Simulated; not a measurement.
## MgO (P-6m2): heat capacity C_V against temperature, fitted and tested on a withheld row

System: MgO (P-6m2), 1 Mg and 1 O in the cell. Cell as run: a = 2.909, b = 2.909, c = 2.658 Å, angles 90.0, 90.0, 120.0°, 2 atoms. From the study “MgO (P-6m2): phonons and vibrational spectra”.

Method: DFT PBEsol, scalar-relativistic, plane waves, PAW; PAW set soft_1. Settings shared by all rows: cutoff 420 eV, 20×20×12 k-mesh, 4×4×4 q-mesh, fixed occupations, PAW set soft 1. The program's warnings: phonon interpolation lacks quadrupole term. Without the field, the optical modes at Γ span 327 to 337 cm⁻¹. With the macroscopic field of the longitudinal modes the top of the zone-centre spectrum lies at 665 cm⁻¹, against 337 cm⁻¹ without it. These are harmonic frequencies at zero temperature: anharmonic shifts, linewidths and thermal expansion are left out.

Harmonic thermodynamic functions per atom, from the density of states. Interpolated from a 4×4×4 q mesh.

Results; the value marked ? is withheld:

```csv
temperature (K),heat capacity C_V (J/mol-atom/K)
0,0.00
50,1.16
100,5.87
200,15.03
300,19.48
400,21.59
500,?
600,23.35
700,23.75
800,24.02
900,24.21
1000,24.35
```

**Question.** Fit the rows given and predict the heat capacity C_V at temperature = 500 K.

**Law.** At high temperature the harmonic heat capacity approaches 3R as C_V = 3R (1 − Θ²/20T² + b/T⁴), a parabola in 1/T², with Θ the second-moment Debye temperature. Only rows above 0.85 × 3R are used. In symbols, C_V = c0 + c1 w + c2 w², w = 10⁴/T², with heat capacity C_V in J/mol-atom/K.

**Fit.** Least squares on 6 rows gives c0 = 24.9392, c1 = -60.3336 and c2 = 108.007.

```csv
temperature (K),w,computed,fit,computed − fit
400,0.0625,21.59,21.590,0.000
600,0.027778,23.35,23.347,0.003
700,0.020408,23.75,23.753,-0.003
800,0.015625,24.02,24.023,-0.003
900,0.012346,24.21,24.211,-0.001
1000,0.01,24.35,24.347,0.003
```

The intercept, 24.94, stands against 3R = 24.94 J/(mol K). From the linear term, Θ = √(−20 × 10⁴ c1 / c0) = 696 K.

**Prediction.** At temperature = 500 K, w = 0.04, so the law predicts 22.699 J/mol-atom/K. The computed value is 22.70 J/mol-atom/K, within one unit of its last digit of the prediction. The row lies between fitted rows, so this is an interpolation. The miss is of the size of the rounding of the printed values.

Cost of the run (DFPT phonons, PBEsol, MgO, 2 atoms, k-mesh 20×20×12, cutoff 420 eV, q-mesh 4×4×4): 6.2 min of wall time on 4 threads of Arm Neoverse V1, shared host.

[Logs are printed without paths, hosts, clocks, repeated set-up lines and the standing remarks that a program may print on its own settings, such as how far it seeks lower states.]

[Hosts, paths, dates, database ids (printed as entryN), source tags and the programs' standing remarks are cut or masked in the printed files.]
